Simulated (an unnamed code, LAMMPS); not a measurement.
**What do other settings change for glassy 96B2O3-4CaO (mol %) (117 atoms)?**

Density of this cell: 1.96 g/cm³. The cell holds 117 atoms: 46 B, 1 Ca and 70 O. Its edges and angles: a = 11.201 Å, b = 11.201 Å, c = 11.201 Å, α = 90.0°, β = 90.0°, γ = 90.0°. 117 atoms (46 B, 1 Ca, 70 O) placed at random at 1.97 g/cm³, melted at 3000 K for 20 ps at fixed volume with the Buckingham and Coulomb pair potential of Guillot and Sator (Geochim. Cosmochim. Acta 71, 1249 (2007)) with the boron terms of Wang et al. (J. Non-Cryst. Solids 498, 294 (2018)). Quenched from 3000 K to 300 K at 300 K/ps and fixed volume, held 10 ps at zero pressure, then minimised at fixed cell.

Geometry: as built.

Reference run: Kohn-Sham DFT, PBE, PAW (set soft_2), plane waves (unnamed code), cutoff 420 eV, Γ point, fixed occupations.

* r.m.s. force component: 0.7392 eV/Å
* pressure: -8.873 GPa
* gap (highest filled to lowest empty level): 4.339 eV
* SCF cycles: 9
* time: 18 s on 4 threads of AMD EPYC 9R14 (Zen 4), shared host

**Question.** The same geometry is run again with each of these changes. How far do the results move, and how long does each run take?
- functional revPBE
- functional HSE06
- own harder PAW set (930 eV)
- functional RPBE
- r2SCAN+rVV10 (500 eV)
- spin polarised

Each row is set against the plane-wave reference (Kohn-Sham DFT, PBE, PAW (set soft_2), plane waves; r.m.s. force component 0.739 eV/Å). Energies are set beside the reference only for runs with its functional, potentials and electron count. Times are for 4 threads of AMD EPYC 9R14 (Zen 4), shared host. The reference's time includes grids, which some other runs skip.

```csv
run,"Δ force, r.m.s. (meV/Å)",share of r.m.s. force (%),Δ energy (meV/atom),Δ pressure (GPa),Δ gap (eV),cycles,time,host memory (GiB)
reference,-,-,-,-,-,9,18 s,1.9
functional revPBE,41.6,5.62,-,2.32,0.0761,9,15 s,1.9
functional HSE06,115,15.6,-,-4.45,1.85,16,3.3 min,4.4
own harder PAW set (930 eV),2.27,0.307,-,0.001,8.0e-4,12,50 s,5.7
functional RPBE,55.6,7.52,-,2.95,0.0841,9,16 s,1.9
r2SCAN+rVV10 (500 eV),62.1,8.40,-,-4.42,0.631,9,1.9 min,5.1
spin polarised §,0.009,0.0012,0,0,0,12,21 s,2.1
```

§ No starting moments were typed, so this run doesn't test for magnetism.

Among the changes of functional, dispersion, potentials or spin set against this reference that can be judged, functional HSE06 moves the forces most, by 115 meV/Å r.m.s. (16 %). Left aside, for changing more than the model or being in doubt: spin polarised (0.009 meV/Å). The gap changes by +1.85 eV with HSE06. 

[Logs are printed without paths, hosts, clocks, repeated set-up lines and the standing remarks that a program may print on its own settings, such as how far it seeks lower states.]

[Hosts, paths, dates, database ids (printed as entryN), source tags and the programs' standing remarks are cut or masked in the printed files.]
